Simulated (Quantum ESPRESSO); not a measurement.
# Strain and the band edges of SrCl2

Wanted: volume and shear deformation potentials of SrCl2, with elastic constants from the same runs. The cell was relaxed beforehand at this level; its volume lies 7.5 % under that of the starting entry.

Calculated with Quantum ESPRESSO 7.5; DFT LDA, scalar-relativistic, plane waves, GBRV ultrasoft pseudopotentials.

### Step 1. Set-up

The structure is cubic, space group Fm-3m (No. 225). The conventional cell has a = 6.799 Å, b = 6.799 Å, c = 6.799 Å, α = 90.00°, β = 90.00°, γ = 90.00°. Nearest to Sr lie 8 Cl at 2.94 Å. Nearest to Cl lie 4 Sr at 2.94 Å. Farther neighbours and most contacts between anions are not listed.

### Step 2. Ground state

The self-consistent density of the unstrained cell, on which its band runs build.

Input file scf.in:

```
 &control
    calculation='scf',
    prefix='x',
    outdir='./tmp',
    pseudo_dir='./pseudo',
    tprnfor=.true.,
    tstress=.true.,
 /
 &system
    ibrav=0,
    nat=3,
    ntyp=2,
    ecutwfc=40.0,
    ecutrho=240.0,
    occupations='fixed',
    nbnd=14,
 /
 &electrons
    conv_thr=1.0d-12,
    mixing_beta=0.7,
    electron_maxstep=100,
 /
ATOMIC_SPECIES
 Sr     87.6200  Sr.upf
 Cl     35.4500  Cl.upf
CELL_PARAMETERS angstrom
     0.000000000    3.399473375    3.399473375
     3.399473375    0.000000000    3.399473375
     3.399473375    3.399473375    0.000000000
ATOMIC_POSITIONS crystal
 Sr     0.000000000   0.000000000   0.000000000
 Cl     0.250000000   0.250000000   0.250000000
 Cl     0.750000000   0.750000000   0.750000000
K_POINTS automatic
 6 6 6 0 0 0
```

On the command line:

```bash
OMP_NUM_THREADS=1 mpirun -n 4 pw.x -nk 4 -in scf.in > scf.out
```

Output:

```text
Program PWSCF v.7.5

     This program is part of the open-source Quantum ESPRESSO suite
     for quantum simulation of materials; please cite
         "P. Giannozzi et al., J. Phys.:Condens. Matter 21 395502 (2009);
         "P. Giannozzi et al., J. Phys.:Condens. Matter 29 465901 (2017);
         "P. Giannozzi et al., J. Chem. Phys. 152 154105 (2020);
     in publications or presentations arising from this work. More details at

     Message from routine setup:
[...]
Total force =     0.000000     Total SCF correction =     0.000000

     Computing stress (Cartesian axis) and pressure

     negative rho (up, down):  9.375E-02 0.000E+00
          total   stress  (Ry/bohr**3)                   (kbar)     P=       -0.05
[...]
-0.00000000  -0.00000032  -0.00000000           -0.00       -0.05       -0.00
  -0.00000000  -0.00000000  -0.00000032           -0.00       -0.00       -0.05

     Writing all to output data dir ./tmp/x.save/ :
     XML data file, charge density, pseudopotentials, collected wavefunctions

   JOB DONE.
[key lines of the parts left out:]
!    total energy              =    -137.34669094 Ry
convergence has been achieved in  14 iterations
```

Wall time 11 s (4 MPI ranks of Arm Neoverse N1, shared host); peak memory 0.09 GiB.

This step gave:

- free energy: -1868.6969 eV
- energy per atom: -622.8990 eV
- volume per atom: 26.19 Å³
- pressure: -0.005 GPa
- gap on the ground-state mesh: 5.101 eV

At this level the gap is 5.10 eV on the k-mesh of the self-consistent run, which can miss the band edges.

### Step 3. Effective masses

The curvature is taken from levels at small steps around each extremum, in 13 directions and at two step lengths.

Input file bands.in:

```
 &control
  verbosity = 'high'
    calculation='bands',
    prefix='x',
    outdir='./tmp',
    pseudo_dir='./pseudo',
 /
 &system
  nbnd = 21
    ibrav=0,
    nat=3,
    ntyp=2,
    ecutwfc=40.0,
    ecutrho=240.0,
    occupations='fixed',
 /
 &electrons
  diago_full_acc = .true.
  diago_thr_init = 1.0d-9
    conv_thr=1.0d-12,
    mixing_beta=0.7,
    electron_maxstep=100,
 /
ATOMIC_SPECIES
 Sr     87.6200  Sr.upf
 Cl     35.4500  Cl.upf
CELL_PARAMETERS angstrom
     0.000000000    3.399473375    3.399473375
     3.399473375    0.000000000    3.399473375
     3.399473375    3.399473375    0.000000000
ATOMIC_POSITIONS crystal
 Sr     0.000000000   0.000000000   0.000000000
 Cl     0.250000000   0.250000000   0.250000000
 Cl     0.750000000   0.750000000   0.750000000
K_POINTS crystal
 159
   0.000000000 -0.500000000 -0.500000000 1
   0.000000000 -0.478358280 -0.478358280 1
   0.021641720 -0.500000000 -0.478358280 1
   0.021641720 -0.478358280 -0.500000000 1
   0.015303007 -0.484696993 -0.469393987 1
  -0.015303007 -0.484696993 -0.500000000 1
   0.015303007 -0.469393987 -0.484696993 1
  -0.015303007 -0.500000000 -0.484696993 1
      [... 151 more points cut here ...]
```

On the command line:

```bash
OMP_NUM_THREADS=1 mpirun -n 4 pw.x -nk 4 -in bands.in > bands.out
```

Output:

```text
[banner, memory and clock lines left out]
Program PWSCF v.7.5

     Atomic positions and unit cell read from directory:
     ./tmp/x.save/

     Message from routine setup:
     using ibrav=0 with symmetry is DISCOURAGED, use correct ibrav instead

     G-vector sticks info

     bravais-lattice index     =            0
     lattice parameter (alat)  =       9.0850  a.u.
     unit-cell volume          =     530.2266 (a.u.)^3
     number of atoms/cell      =            3
     number of atomic types    =            2
     number of electrons       =        24.00
[...]
11.7699  12.2815  13.5456  13.9023  15.2884

          k =-0.7071 0.0306 0.0000 (  2272 PWs)   bands (ev):

[...]
11.7752  12.3753  13.5338  13.8761  15.2021

          k =-0.7071 0.0000 0.0306 (  2272 PWs)   bands (ev):

[...]
11.7752  12.3753  13.5338  13.8761  15.2021

     [... levels at further points cut ...]
          k =-0.6718-0.0353-0.0353 (  2266 PWs)   bands (ev):

   -28.7922 -11.4423 -10.9320 -10.9229  -9.1360  -8.7125   0.5323   1.5784
     1.5898   3.2019   3.2130   3.6669   8.8293  10.7500  11.2202  11.6725
    11.7741  12.4076  13.5936  13.8541  15.1538

     XML data file, pseudopotentials, collected wavefunctions
```

Elapsed: 49 s, on 4 MPI ranks; peak memory 0.09 GiB.

This step gave:

- gap: 5.101 eV
- least direct gap at the extrema: 5.101 eV

Principal masses from central differences at 0.008 and 0.03 1/Å; none where several bands meet, where no mass tensor could be fitted or where the gap at the point is too small for a parabola; 0.04 and 0.08 1/Å away from Γ, extrapolated to zero step, since the plane-wave count jumps with k. Band extrema:

| band | point | k1 | k2 | k3 | valleys in the zone | degeneracy | E - E_VBM (eV) | direct gap there (eV) | m1 (m_e) | m2 (m_e) | m3 (m_e) | DOS mass of one valley (m_e) | conductivity mass (m_e) | non-parabolicity (1/eV) |
| --- | --- | --- | --- | --- | --- | --- | --- | --- | --- | --- | --- | --- | --- | --- |
| conduction | X | 0 | 0.5 | 0.5 | 3 | 1 | 5.101 | 5.101 | 0.593 | 0.593 | 0.913 | 0.685 | 0.672 | - |
| conduction | Γ | 0 | 0 | 0 | 1 | 1 | 5.174 | 5.551 | 0.363 | 0.363 | 0.363 | 0.363 | 0.363 | - |
| valence | X | 0 | 0.5 | 0.5 | 3 | 1 | 0 | 5.101 | 0.382 | 3.46 | 3.46 | 1.66 | 0.938 | - |

The refined gap is 5.101 eV, within a few meV of the value on the ground-state mesh.

### Step 4. Ground state of the strained cell: uniform, +1 %

Uniform scaling of the cell gives the volume potentials and the stiffness against it.

The cell differs from the one that the last finished run ended in (a 4.808 → 4.856 Å, b 4.808 → 4.856 Å, c 4.808 → 4.856 Å).

scf.in: that of step 2 with these lines changed.

```diff
@@ -18,3 +18,3 @@
  &electrons
-    conv_thr=1.0d-12,
+    conv_thr=1.0d-10,
     mixing_beta=0.7,
@@ -26,5 +26,5 @@
 CELL_PARAMETERS angstrom
-     0.000000000    3.399473375    3.399473375
-     3.399473375    0.000000000    3.399473375
-     3.399473375    3.399473375    0.000000000
+     0.000000000    3.433468109    3.433468109
+     3.433468109    0.000000000    3.433468109
+     3.433468109    3.433468109    0.000000000
 ATOMIC_POSITIONS crystal
@@ -34,2 +34,2 @@
 K_POINTS automatic
- 6 6 6 0 0 0
+ 4 4 4 0 0 0
```

On the command line:

```bash
OMP_NUM_THREADS=1 mpirun -n 4 pw.x -nk 4 -in scf.in > scf.out
```

Output:

```text
[banner, memory and clock lines left out]
Program PWSCF v.7.5

     Message from routine setup:
     using ibrav=0 with symmetry is DISCOURAGED, use correct ibrav instead

     G-vector sticks info

     bravais-lattice index     =            0
     lattice parameter (alat)  =       9.1759  a.u.
     unit-cell volume          =     546.2930 (a.u.)^3
     number of atoms/cell      =            3
     number of atomic types    =            2
     number of electrons       =        24.00
[...]
atom    3 type  2   force =    -0.00000000    0.00000000    0.00000000

     Total force =     0.000000     Total SCF correction =     0.000000

     Computing stress (Cartesian axis) and pressure

     negative rho (up, down):  9.324E-02 0.000E+00
          total   stress  (Ry/bohr**3)                   (kbar)     P=      -12.37
[...]
0.00000000  -0.00008408   0.00000000            0.00      -12.37        0.00
   0.00000000   0.00000000  -0.00008408            0.00        0.00      -12.37

     XML data file, charge density, pseudopotentials, collected wavefunctions
[key lines of the parts left out:]
!    total energy              =    -137.34601475 Ry
convergence has been achieved in  11 iterations
```

The job ended after 6.7 s (4 MPI ranks; peak memory 0.23 GiB; 26 s of CPU time).

A gap read on the k-mesh alone can miss the band edges.

### Step 5. Strained cell: uniform, +1 %

The levels at the band extrema in this cell.

Input file bands.in:

```
 &control
  verbosity = 'high'
    calculation='bands',
    prefix='x',
    outdir='./tmp',
    pseudo_dir='./pseudo',
 /
 &system
  nbnd = 18
    ibrav=0,
    nat=3,
    ntyp=2,
    ecutwfc=40.0,
    ecutrho=240.0,
    occupations='fixed',
 /
 &electrons
  diago_full_acc = .true.
  diago_thr_init = 1.0d-9
    conv_thr=1.0d-10,
    mixing_beta=0.7,
    electron_maxstep=100,
 /
ATOMIC_SPECIES
 Sr     87.6200  Sr.upf
 Cl     35.4500  Cl.upf
CELL_PARAMETERS angstrom
     0.000000000    3.433468109    3.433468109
     3.433468109    0.000000000    3.433468109
     3.433468109    3.433468109    0.000000000
ATOMIC_POSITIONS crystal
 Sr     0.000000000   0.000000000   0.000000000
 Cl     0.250000000   0.250000000   0.250000000
 Cl     0.750000000   0.750000000   0.750000000
K_POINTS crystal
 7
   0.000000000  0.500000000  0.500000000 1
   0.500000000  0.000000000  0.500000000 1
   0.500000000  0.500000000  0.000000000 1
   0.000000000  0.000000000  0.000000000 1
   0.000000000  0.500000000  0.500000000 1
   0.500000000  0.000000000  0.500000000 1
   0.500000000  0.500000000  0.000000000 1
```

On the command line:

```bash
OMP_NUM_THREADS=1 mpirun -n 4 pw.x -nk 4 -in bands.in > bands.out
```

Output:

```text
[banner, memory and clock lines left out]
Program PWSCF v.7.5

     Atomic positions and unit cell read from directory:
     ./tmp/x.save/

     Message from routine setup:
     using ibrav=0 with symmetry is DISCOURAGED, use correct ibrav instead

     G-vector sticks info

     bravais-lattice index     =            0
     lattice parameter (alat)  =       9.1759  a.u.
     unit-cell volume          =     546.2930 (a.u.)^3
     number of atoms/cell      =            3
     number of atomic types    =            2
     number of electrons       =        24.00
[...]
-29.1878 -11.7396 -11.2947 -11.2947  -9.3922  -9.0385   0.3284   1.3485
[...]
11.3819  11.8693

          k = 0.0000 0.0000 0.7071 (  2346 PWs)   bands (ev):

[...]
11.3819  11.8693

          k = 0.0000 0.0000 0.0000 (  2277 PWs)   bands (ev):

[...]
12.0940  12.0940

     [... levels at further points cut ...]
          k = 0.0000 0.0000 0.7071 (  2346 PWs)   bands (ev):

   -29.1878 -11.7396 -11.2947 -11.2947  -9.3922  -9.0385   0.3284   1.3485
     1.3485   2.9333   2.9333   3.3843   8.5095  10.3360  10.8891  11.3819
    11.3819  11.8693

     XML data file, pseudopotentials, collected wavefunctions
```

Wall time 3.1 s (4 MPI ranks); peak memory 0.23 GiB; 12 s of CPU time.

From the highest filled level of the list; bands 1 to 12 are filled. Levels at the listed points:

| k1 | k2 | k3 | band 10 (eV) | band 11 (eV) | band 12 (eV) | band 13 (eV) | band 14 (eV) | band 15 (eV) |
| --- | --- | --- | --- | --- | --- | --- | --- | --- |
| 0 | 0.5 | 0.5 | -0.451 | -0.451 | 0 | 5.125 | 6.952 | 7.505 |
| 0.5 | 0 | 0.5 | -0.451 | -0.451 | 0 | 5.125 | 6.952 | 7.505 |
| 0.5 | 0.5 | 0 | -0.451 | -0.451 | 0 | 5.125 | 6.952 | 7.505 |
| 0 | 0 | 0 | -0.3642 | -0.3642 | -0.3642 | 5.059 | 5.804 | 5.804 |
| 0 | 0.5 | 0.5 | -0.451 | -0.451 | 0 | 5.125 | 6.952 | 7.505 |
| 0.5 | 0 | 0.5 | -0.451 | -0.451 | 0 | 5.125 | 6.952 | 7.505 |
| 0.5 | 0.5 | 0 | -0.451 | -0.451 | 0 | 5.125 | 6.952 | 7.505 |

### Step 6. Ground state of the strained cell: uniform, -1 %

The same strain reversed: the difference of the two runs gives the linear term.

The cell differs from the one that the last finished run ended in (a 4.856 → 4.760 Å, b 4.856 → 4.760 Å, c 4.856 → 4.760 Å).

scf.in: that of step 4 with these lines changed.

```diff
@@ -26,5 +26,5 @@
 CELL_PARAMETERS angstrom
-     0.000000000    3.433468109    3.433468109
-     3.433468109    0.000000000    3.433468109
-     3.433468109    3.433468109    0.000000000
+     0.000000000    3.365478641    3.365478641
+     3.365478641    0.000000000    3.365478641
+     3.365478641    3.365478641    0.000000000
 ATOMIC_POSITIONS crystal
```

On the command line:

```bash
OMP_NUM_THREADS=1 mpirun -n 4 pw.x -nk 4 -in scf.in > scf.out
```

Output:

```text
[banner, memory and clock lines left out]
Program PWSCF v.7.5

     Message from routine setup:
     using ibrav=0 with symmetry is DISCOURAGED, use correct ibrav instead

     G-vector sticks info

     bravais-lattice index     =            0
     lattice parameter (alat)  =       8.9942  a.u.
     unit-cell volume          =     514.4784 (a.u.)^3
     number of atoms/cell      =            3
     number of atomic types    =            2
     number of electrons       =        24.00
[...]
atom    3 type  2   force =     0.00000000   -0.00000000    0.00000000

     Total force =     0.000000     Total SCF correction =     0.000000

     Computing stress (Cartesian axis) and pressure

     negative rho (up, down):  9.416E-02 0.000E+00
          total   stress  (Ry/bohr**3)                   (kbar)     P=       14.21
[...]
0.00000000   0.00009659   0.00000000            0.00       14.21        0.00
   0.00000000   0.00000000   0.00009659            0.00        0.00       14.21

     XML data file, charge density, pseudopotentials, collected wavefunctions
[key lines of the parts left out:]
!    total energy              =    -137.34590978 Ry
convergence has been achieved in   9 iterations
```

The job ended after 5.6 s (4 MPI ranks; peak memory 0.23 GiB; 22 s of CPU time).

The run ends at a pressure of 1.42 GPa.

### Step 7. Strained cell: uniform, -1 %

bands.in: that of step 5 with these lines changed.

```diff
@@ -27,5 +27,5 @@
 CELL_PARAMETERS angstrom
-     0.000000000    3.433468109    3.433468109
-     3.433468109    0.000000000    3.433468109
-     3.433468109    3.433468109    0.000000000
+     0.000000000    3.365478641    3.365478641
+     3.365478641    0.000000000    3.365478641
+     3.365478641    3.365478641    0.000000000
 ATOMIC_POSITIONS crystal
```

On the command line:

```bash
OMP_NUM_THREADS=1 mpirun -n 4 pw.x -nk 4 -in bands.in > bands.out
```

Output:

```text
[banner, memory and clock lines left out]
Program PWSCF v.7.5

     Atomic positions and unit cell read from directory:
     ./tmp/x.save/

     Message from routine setup:
     using ibrav=0 with symmetry is DISCOURAGED, use correct ibrav instead

     G-vector sticks info

     bravais-lattice index     =            0
     lattice parameter (alat)  =       8.9942  a.u.
     unit-cell volume          =     514.4784 (a.u.)^3
     number of atoms/cell      =            3
     number of atomic types    =            2
     number of electrons       =        24.00
[...]
-28.3858 -11.1618 -10.5442 -10.5442  -8.8879  -8.3429   0.6974   1.8376
[...]
12.1745  12.7877

          k = 0.0000 0.0000 0.7071 (  2200 PWs)   bands (ev):

[...]
12.1745  12.7877

          k = 0.0000 0.0000 0.0000 (  2133 PWs)   bands (ev):

[...]
12.8189  12.8189

     [... levels at further points cut ...]
          k = 0.0000 0.0000 0.7071 (  2200 PWs)   bands (ev):

   -28.3858 -11.1618 -10.5442 -10.5442  -8.8879  -8.3429   0.6974   1.8376
     1.8376   3.5117   3.5117   4.0156   9.0875  11.1224  11.6467  12.1745
    12.1745  12.7877

     XML data file, pseudopotentials, collected wavefunctions
```

Wall time 3 s (4 MPI ranks); peak memory 0.23 GiB.

From the highest filled level of the list; bands 1 to 12 are filled. Levels at the listed points:

| k1 | k2 | k3 | band 10 (eV) | band 11 (eV) | band 12 (eV) | band 13 (eV) | band 14 (eV) | band 15 (eV) |
| --- | --- | --- | --- | --- | --- | --- | --- | --- |
| 0 | 0.5 | 0.5 | -0.5039 | -0.5039 | 0 | 5.072 | 7.107 | 7.631 |
| 0.5 | 0 | 0.5 | -0.5039 | -0.5039 | 0 | 5.072 | 7.107 | 7.631 |
| 0.5 | 0.5 | 0 | -0.5039 | -0.5039 | 0 | 5.072 | 7.107 | 7.631 |
| 0 | 0 | 0 | -0.3888 | -0.3888 | -0.3888 | 5.292 | 5.745 | 5.745 |
| 0 | 0.5 | 0.5 | -0.5039 | -0.5039 | 0 | 5.072 | 7.107 | 7.631 |
| 0.5 | 0 | 0.5 | -0.5039 | -0.5039 | 0 | 5.072 | 7.107 | 7.631 |
| 0.5 | 0.5 | 0 | -0.5039 | -0.5039 | 0 | 5.072 | 7.107 | 7.631 |

### Step 8. Ground state of the strained cell: along z, +1 %

A stretch along z lowers the symmetry: it can split degenerate edges and shift valleys on the z axis against those on x and y.

The cell differs from the one that the last finished run ended in (a 4.760 → 4.832 Å, b 4.760 → 4.832 Å, c 4.760 → 4.808 Å, γ 60.0 → 59.7°).

scf.in: that of step 6 with these lines changed.

```diff
@@ -26,5 +26,5 @@
 CELL_PARAMETERS angstrom
-     0.000000000    3.365478641    3.365478641
-     3.365478641    0.000000000    3.365478641
-     3.365478641    3.365478641    0.000000000
+     0.000000000    3.399473375    3.433468109
+     3.399473375    0.000000000    3.433468109
+     3.399473375    3.399473375    0.000000000
 ATOMIC_POSITIONS crystal
```

On the command line:

```bash
OMP_NUM_THREADS=1 mpirun -n 4 pw.x -nk 4 -in scf.in > scf.out
```

Output:

```text
[banner, memory and clock lines left out]
Program PWSCF v.7.5

     Message from routine setup:
     using ibrav=0 with symmetry is DISCOURAGED, use correct ibrav instead

     G-vector sticks info

     bravais-lattice index     =            0
     lattice parameter (alat)  =       9.1306  a.u.
     unit-cell volume          =     535.5289 (a.u.)^3
     number of atoms/cell      =            3
     number of atomic types    =            2
     number of electrons       =        24.00
[...]
atom    3 type  2   force =     0.00000000   -0.00000000   -0.00000000

     Total force =     0.000000     Total SCF correction =     0.000000

     Computing stress (Cartesian axis) and pressure

     negative rho (up, down):  9.358E-02 0.000E+00
          total   stress  (Ry/bohr**3)                   (kbar)     P=       -4.33
[...]
0.00000000  -0.00001690   0.00000000            0.00       -2.49        0.00
  -0.00000000  -0.00000000  -0.00005443           -0.00       -0.00       -8.01

     XML data file, charge density, pseudopotentials, collected wavefunctions
[key lines of the parts left out:]
!    total energy              =    -137.34654492 Ry
convergence has been achieved in  11 iterations
```

The job ended after 9.4 s (4 MPI ranks; peak memory 0.23 GiB; 37 s of CPU time).

The run ends at a pressure of -0.43 GPa.

[end of part 1 of 3]

[Launcher and loader lines and one remark on files are left out of these logs.]

[Logs are printed without paths, hosts, clocks, repeated set-up lines and the standing remarks that a program may print on its own settings, such as how far it seeks lower states.]

[Hosts, paths, dates, database ids (printed as entryN), source tags and the programs' standing remarks are cut or masked in the printed files.]
